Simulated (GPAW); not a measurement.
# Zn K ELNES/XANES of Zn on a Cd site in CdIn2Se4 from DFT

What would an atomic-resolution core-loss or X-ray measurement see at and around this defect? System: Zn on a Cd site in CdIn2Se4.

Method: X-ray absorption from dipole matrix elements to empty bands, plane-wave PAW PBE, in GPAW 26.7.0.

## (1) Set-up

The cell holds 14 atoms: 4 In, 1 Zn, 1 Cd and 8 Se. Its edges and angles: a = 7.279 Å, b = 7.279 Å, c = 8.258 Å, α = 90.0°, β = 90.0°, γ = 69.1°. It derives from CdIn2Se4. Zn on a Cd site, neutral, in a 14-site supercell of CdIn2Se4.

As a file:

```
In Zn Cd Se
1.0
    -2.91964    2.91964    5.99435
     2.91964   -2.91964    5.99435
     5.83927    5.83927    0.00000
In Zn Cd Se
4 1 1 8
Direct
  0.00000 0.50000 0.25000
  0.50000 0.00000 0.75000
  0.50000 0.00000 0.25000
  0.00000 0.50000 0.75000
  0.50000 0.50000 0.00000
  0.00000 0.00000 0.50000
  0.65657 0.10859 0.00000
  0.15657 0.60859 0.50000
  0.61742 0.61742 0.27399
  0.11742 0.11742 0.77399
  0.10859 0.65657 0.00000
  0.60859 0.15657 0.50000
  0.11742 0.11742 0.22601
  0.61742 0.61742 0.72601
```

## (2) Relaxation

Bond lengths around the absorber set the edge shape, so the atoms are relaxed before any spectrum.

relax.py

```python
import numpy as np
from ase import Atoms
from ase.parallel import parprint, paropen
from gpaw import GPAW, PW, FermiDirac, Mixer, MixerDif, setup_paths
from ase.optimize import BFGS

atoms = Atoms('In4ZnCdSe8',
    cell=[[-2.91963597, 2.91963597, 5.99435028],
     [2.91963597, -2.91963597, 5.99435028],
     [5.83927194, 5.83927194, 0]],
    scaled_positions=[[0, 0.5, 0.25],
     [0.5, 0, 0.75],
     [0.5, 0, 0.25],
     [0, 0.5, 0.75],
     [0.5, 0.5, 0],
     [0, 0, 0.5],
     [0.6565674, 0.1085921, 0],
     [0.1565674, 0.6085921, 0.5],
     [0.6174202, 0.6174202, 0.2739877],
     [0.1174202, 0.1174202, 0.7739877],
     [0.1085921, 0.6565674, 0],
     [0.6085921, 0.1565674, 0.5],
     [0.1174202, 0.1174202, 0.2260123],
     [0.6174202, 0.6174202, 0.7260123]],
    pbc=True)
atoms.calc = GPAW(legacy_gpaw=True, mode=PW(400, force_complex_dtype=True), xc='PBE', setups={},
    kpts={'size': (3, 3, 2), 'gamma': True}, occupations=FermiDirac(0.08),
    charge=0, mixer=Mixer(0.1, 5, 50), maxiter=150,
    convergence={'density': 0.0001, 'eigenstates': 1e-6}, txt='relax.txt')
steps = []
opt = BFGS(atoms, logfile='-')
opt.attach(lambda: steps.append([atoms.get_potential_energy(), float(np.linalg.norm(atoms.get_forces(), axis=1).max())]))
done = opt.run(fmax=0.06, steps=35)
out = dict(done=bool(done), steps=steps, frac=atoms.get_scaled_positions().tolist())
import json
with paropen('out.json', 'w') as f:
    json.dump(out, f)
```

Run with:

```console
OMP_NUM_THREADS=1 mpirun -n 4 gpaw python relax.py
```

Numbers of over 12 decimals in the logs are rounded to 6 here.

The program printed:

```text
Input parameters:
  convergence: {density: 0.0001,
                eigenstates: 1e-06}
  kpts: {gamma: True,
         size: (3, 3, 2)}
  maxiter: 150
  mixer: {backend: pulay,
          beta: 0.1,
          method: separate,
          nmaxold: 5,
          weight: 50}
  mode: {ecut: 400.0,
         force_complex_dtype: True,
         name: pw}
  occupations: {fixmagmom: False,
                name: fermi-dirac,
[...]
Forces in eV/Ang:
[...]
12 Se   -0.00046   -0.00046   -0.03917
 13 Se   -0.01170   -0.01170    0.04191
Step     Time          Energy          fmax
BFGS:    0 02:46:27      -48.322187        0.827585
BFGS:    1 02:46:42      -48.360681        0.757254
BFGS:    2 02:47:07      -48.549713        0.284513
BFGS:    3 02:47:22      -48.555457        0.229486
[...]
BFGS:    8 02:48:43      -48.579233        0.061830
BFGS:    9 02:48:59      -48.580675        0.045060
[key lines of the parts left out:]
Converged after 6 iterations.
Dipole moment: (-0.000000, -0.000000, -26.739281) |e|*Ang
Free energy:    -48.580675
Fermi level: 3.87704
```

Run time: 3.2 min. Hardware: 4 MPI ranks of Arm Neoverse V1, shared host; peak memory 0.33 GiB.

In 9 steps the energy fell by 258 meV (energies extrapolated to zero smearing) and the largest force to 0.045 eV/Å. Atom 9 (Se; the text counts from 1, the script from 0) is among those that moved most, by 0.16 Å.

## (3) Ground state of the crystal

A plain self-consistent run shows whether there is a gap, which decides the set-up of the core-hole run.

scf.py

```python
import numpy as np
from ase import Atoms
from ase.parallel import parprint, paropen
from gpaw import GPAW, PW, FermiDirac, Mixer, MixerDif, setup_paths
from gpaw.test import gen
setup_paths.insert(0, '.')
gen('Zn', name='nch1s', xcname='PBE', corehole=(1, 0, 0), write_xml=True)
from gpaw.mpi import world
world.barrier()

atoms = Atoms('In4ZnCdSe8',
    cell=[[-2.91963597, 2.91963597, 5.99435028],
     [2.91963597, -2.91963597, 5.99435028],
     [5.83927194, 5.83927194, 0]],
    scaled_positions=[[0.0001751, 0.4998643, 0.2462806],
     [0.4998643, 0.0001751, 0.7537194],
     [0.4998643, 0.0001751, 0.2462806],
     [0.0001751, 0.4998643, 0.7537194],
     [0.4990899, 0.4990899, 0],
     [0.0001915, 0.0001915, 0.5],
     [0.650503, 0.1308173, 0],
     [0.1567951, 0.6065221, 0.5],
     [0.612679, 0.612679, 0.2563339],
     [0.1153284, 0.1153284, 0.7770662],
     [0.1308173, 0.650503, 0],
     [0.6065221, 0.1567951, 0.5],
     [0.1153284, 0.1153284, 0.2229338],
     [0.612679, 0.612679, 0.7436661]],
    pbc=True)
atoms.calc = calc = GPAW(legacy_gpaw=True, mode=PW(400, force_complex_dtype=True), xc='PBE', setups={4: 'nch1s'},
    kpts={'size': (3, 3, 3), 'gamma': True}, occupations=FermiDirac(0.05),
    charge=0, mixer=Mixer(0.1, 5, 50), maxiter=150,
    convergence={'density': 0.0001, 'eigenstates': 1e-6}, txt='scf.txt')
energy = atoms.get_potential_energy() + calc.get_reference_energy()
ef = calc.get_fermi_level()
out = dict(energy=energy, fermi=ef, forces=atoms.get_forces().tolist())
parprint(f'all-electron energy {energy:.4f} eV, Fermi level {ef:.4f} eV')
ev = np.array([[calc.get_eigenvalues(k, s) for k in range(len(calc.get_ibz_k_points()))] for s in range(calc.get_number_of_spins())])
out['homo'], out['lumo'], out['counts'] = ev[ev < ef].max(), ev[ev > ef].min(), sorted(set((ev < ef).sum((0, 2)).tolist()))
out['filled'] = (ev[:, 0] < ef).sum(1).tolist()
import json
with paropen('out.json', 'w') as f:
    json.dump(out, f)
```

Run with:

```console
OMP_NUM_THREADS=1 mpirun -n 4 gpaw python scf.py
```

The program printed:

```text
Input parameters:
  convergence: {density: 0.0001,
                eigenstates: 1e-06}
  kpts: {gamma: True,
         size: (3, 3, 3)}
  maxiter: 150
  mixer: {backend: pulay,
          beta: 0.1,
          method: separate,
          nmaxold: 5,
          weight: 50}
  mode: {ecut: 400.0,
         force_complex_dtype: True,
         name: pw}
  occupations: {fixmagmom: False,
                name: fermi-dirac,
                width: 0.05}
  setups: {4: nch1s}
  xc: PBE

Initialize ...

[... PAW data sets ...]

Reference energy: -1369764.381386  # eV

Spin-paired calculation

[... convergence settings ...]
Symmetries present (total): 4
  [... symmetry matrices ...]

27 k-points: 3 x 3 x 3 Monkhorst-Pack grid
8 k-points in the irreducible part of the Brillouin zone
       k-points in crystal coordinates                weights
   0:     0.00000000    0.00000000    0.00000000          1/27
   1:     0.00000000    0.00000000    0.33333333          2/27
   2:     0.33333333   -0.33333333    0.00000000          2/27
   3:     0.33333333   -0.33333333    0.33333333          4/27
   4:     0.33333333    0.00000000    0.00000000          4/27
   5:     0.33333333    0.00000000    0.33333333          8/27
   6:     0.33333333    0.33333333    0.00000000          2/27
   7:     0.33333333    0.33333333    0.33333333          4/27

Wave functions: Plane wave expansion
  Cutoff energy: 400.000 eV
  Number of coefficients (min, max): 7406, 7458
  Pulay-stress correction: 0.000000 eV/Ang^3 (de/decut=0.000000)
  Using FFTW library
  Wavefunction extrapolation:
    Improved wavefunction reuse through dual PAW basis

Occupation numbers: Fermi-Dirac:
  width: 0.0500  # eV

Eigensolver
   Davidson(niter=2)

Densities:
  Coarse grid: 35*35*40 grid
  Fine grid: 70*70*80 grid
  Total Charge: 0.000000

Density mixing:
  Method: separate
  Backend: pulay
  Linear mixing parameter: 0.1
  old densities: 5
  Width of damping distribution: 1.1
  Damping of long wavelength oscillations: 50

[... Hamiltonian set-up ...]
Number of atoms: 14
Number of atomic orbitals: 86
Number of bands in calculation: 79
Number of valence electrons: 124
Bands to converge: occupied

... initialized

Initializing position-dependent things.

Density initialized from atomic densities
Creating initial wave functions:
  79 bands from LCAO basis set

                         Se
                Se

                  Se
            Zn         In
         Se            Se
              In            In
               Se         Se
                   In
                Se
                     Cd

Atomic positions and initial magnetic moments

Positions:
   0 In     2.897010   -0.020811    2.997411    ( 0.0000,  0.0000,  0.0000)
   1 In     2.942262    5.860083    2.997411    ( 0.0000,  0.0000,  0.0000)
   2 In    -0.020811    2.897010    2.997411    ( 0.0000,  0.0000,  0.0000)
   3 In     5.860083    2.942262    2.997411    ( 0.0000,  0.0000,  0.0000)
   4 Zn    -0.000000    0.000000    5.983439    ( 0.0000,  0.0000,  0.0000)
   5 Cd     2.919636    2.919636    0.002296    ( 0.0000,  0.0000,  0.0000)
   6 Se    -1.517293    1.517293    4.683508    ( 0.0000,  0.0000,  0.0000)
[...]
11 Se     1.606597    4.232675    4.575591    ( 0.0000,  0.0000,  0.0000)
  12 Se     1.301771    1.301771    1.382638    ( 0.0000,  0.0000,  0.0000)
  13 Se     4.342469    4.342469    7.345225    ( 0.0000,  0.0000,  0.0000)

Unit cell:
           periodic     x           y           z      points  spacing
  1. axis:    yes   -2.919636    2.919636    5.994350    35     0.1943
  2. axis:    yes    2.919636   -2.919636    5.994350    35     0.1943
  3. axis:    yes    5.839272    5.839272    0.000000    40     0.2064

  Lengths:   7.278790   7.278790   8.257978
  Angles:   90.000000  90.000000  69.119183

Effective grid spacing dv^(1/3) = 0.2028

iter:   1   -50.474571
iter:   2   -49.714672   -1.52  -1.16
iter:   3   -48.681464   -1.51  -1.24
iter:   4   -48.702054   -2.33  -1.55
iter:   5   -48.669497c  -2.51  -1.72
iter:   6   -48.649820c  -3.35  -2.32
iter:   7   -48.645809c  -3.97  -2.45
iter:   8   -48.646159c  -4.88  -3.05
iter:   9   -48.645573c  -4.68  -3.05
iter:  10   -48.645555c  -6.22c -3.42
iter:  11   -48.645556c  -6.69c -3.52
iter:  12   -48.645575c  -6.03c -3.62
iter:  13   -48.645596c  -6.27c -3.85
iter:  14   -48.645581c  -6.15c -4.05c

Converged after 14 iterations.

Dipole moment: (-0.000000, -0.000000, -26.744063) |e|*Ang

Energy contributions relative to reference atoms: (reference = -1369764.381386)

Kinetic:       +129.244650
Potential:     -122.656633
External:        +0.000000
XC:             -56.008710
Entropy (-ST):   -0.000046
Local:           +0.775134
SIC:             +0.000000
--------------------------
Free energy:    -48.645604
Extrapolated:   -48.645581

Showing only first 2 kpts
 Kpt  Band  Eigenvalues  Occupancy
  0    60      3.41266    1.99967
  0    61      3.43574    1.99948
  0    62      4.21384    0.00134
  0    63      4.90654    0.00000

  1    60      3.22149    1.99999
  1    61      3.37867    1.99983
  1    62      5.13866    0.00000
  1    63      5.73914    0.00000

Fermi level: 3.84862

Gap: 0.778 eV
Transition (v -> c):
  (s=0, k=0, n=61, [0.00, 0.00, 0.00]) -> (s=0, k=0, n=62, [0.00, 0.00, 0.00])
No difference between direct/indirect transitions

Forces in eV/Ang:
  0 In   -0.02224    0.01669    0.00425
  1 In    0.02224   -0.01669    0.00425
  2 In    0.01669   -0.02224    0.00425
  3 In   -0.01669    0.02224    0.00425
  4 Zn    0.00000    0.00000    0.01389
  5 Cd    0.00000    0.00000   -0.00102
  6 Se   -0.02253    0.02253    0.00354
[...]
11 Se   -0.02553    0.02553   -0.01893
 12 Se   -0.01643   -0.01643   -0.03477
 13 Se   -0.01782   -0.01782    0.03521
Scalar-relativistic atomic PBE calculation for Zn (Zinc, Z=30)
Core hole in 1s state (1s occupation: 2.0)
600 radial gridpoints.
|------------------------------------------------|
|------------------------------------------------|
[... the atom generator's iteration count ...]

Energy contributions:
-------------------------
Kinetic:    +1823.613160
XC:           -71.504391
Potential:  -3547.729445
-------------------------
Total:      -1795.620676

state      eigenvalue         ekin         rmax
-----------------------------------------------
1s^2.0 :  -349.886846   450.954911        0.033
2s^2.0 :   -42.553114    85.456797        0.189
2p^6.0 :   -36.898923    83.258415        0.152
3s^2.0 :    -4.747216    18.925213        0.588
3p^6.0 :    -3.065290    16.692437        0.592
3d^10.0:    -0.372700    11.038803        0.566
4s^2.0 :    -0.219651     1.423087        2.092
4p^0.0 :    -0.041035     0.518678        3.084
-----------------------------------------------
(units: Bohr and Hartree)

Generating PAW setup
Kinetic energy of the core from tauc = 1727.898395
Cutoffs:
rc(s)=2.430
rc(p)=2.400
rc(d)=2.230
rc(vbar)=2.260
rc(comp)=2.200
rc(nct)=2.430

Kinetic energy of the core states: 1710.378955
Charge: 0.0
Core electrons: 18.0
Valence electrons: 12.0
Pseudo-core charge: 0.104275
Shape function alpha=2.066
Pseudo-electron charge 3.892839
state    eigenvalue         norm
--------------------------------
4s(2) :    -0.219651     1.125459
*s    :     0.780349
4p(0) :    -0.041035     1.007410
*p    :     0.958965
3d(10):    -0.372700     0.153765
*d    :     0.627300
--------------------------------

Diagonalizing with gridspacing h=0.050

state   all-electron     PAW
-------------------------------
4s:      -0.219651    -0.219820
4p:      -0.041035    -0.041071
3d:      -0.372700    -0.373322
*f:                    0.071886
-------------------------------
all-electron energy -1369813.0270 eV, Fermi level 3.8486 eV
```

Run time: 41 s. Hardware: 4 MPI ranks; peak memory 0.33 GiB.

The mesh shows a gap of 0.78 eV. The excited electron is kept all the same, which keeps the cell neutral.

## (4) Reference energy of the cell

The photon energy needs a difference of total energies, so the cell and mesh of the coming hole run are first run without a hole.

Edit scf.py of step 3 so:

```diff
@@ -30,3 +30,3 @@
 atoms.calc = calc = GPAW(legacy_gpaw=True, mode=PW(400, force_complex_dtype=True), xc='PBE', setups={4: 'nch1s'},
-    kpts={'size': (3, 3, 3), 'gamma': True}, occupations=FermiDirac(0.05),
+    kpts={'size': (2, 2, 2), 'gamma': True}, occupations=FermiDirac(0.02),
     charge=0, mixer=Mixer(0.1, 5, 50), maxiter=150,
```

The program printed:

```text
Input parameters:
  convergence: {density: 0.0001,
                eigenstates: 1e-06}
  kpts: {gamma: True,
         size: (2, 2, 2)}
  maxiter: 150
  mixer: {backend: pulay,
          beta: 0.1,
          method: separate,
          nmaxold: 5,
          weight: 50}
  mode: {ecut: 400.0,
         force_complex_dtype: True,
         name: pw}
  occupations: {fixmagmom: False,
                name: fermi-dirac,
[...]
*s    :     0.780349
4p(0) :    -0.041035     1.007410
*p    :     0.958965
3d(10):    -0.372700     0.153765
*d    :     0.627300
--------------------------------

Diagonalizing with gridspacing h=0.050

state   all-electron     PAW
-------------------------------
4s:      -0.219651    -0.219820
4p:      -0.041035    -0.041071
3d:      -0.372700    -0.373322
*f:                    0.071886
-------------------------------
all-electron energy -1369812.8254 eV, Fermi level 3.8357 eV
[key lines of the parts left out:]
Converged after 14 iterations.
Dipole moment: (0.000000, -0.000000, -26.702682) |e|*Ang
Free energy:    -48.444049
Fermi level: 3.83569
```

Run time: 34 s. Hardware: 4 MPI ranks; peak memory 0.27 GiB; 2.3 min of CPU time.

Reference energy: -1369812.825 eV with the cores included.

(Part 1 of 3 ends here.)

[Banner, clock and machine lines of the logs are left out without a mark of their own.]

[Logs are printed without paths, hosts, clocks, repeated set-up lines and the standing remarks that a program may print on its own settings, such as how far it seeks lower states.]

[Hosts, paths, dates, database ids (printed as entryN), source tags and the programs' standing remarks are cut or masked in the printed files.]

[Lists of maxima count a maximum above −3 eV only where it reaches 4 % of the highest in the window and stands out from its surroundings by 2 % of it (1.5 % where it reaches 55 %); shoulders and weaker maxima are passed over, and of the rest the first, up to two pre-edge ones and the few strongest are named.]
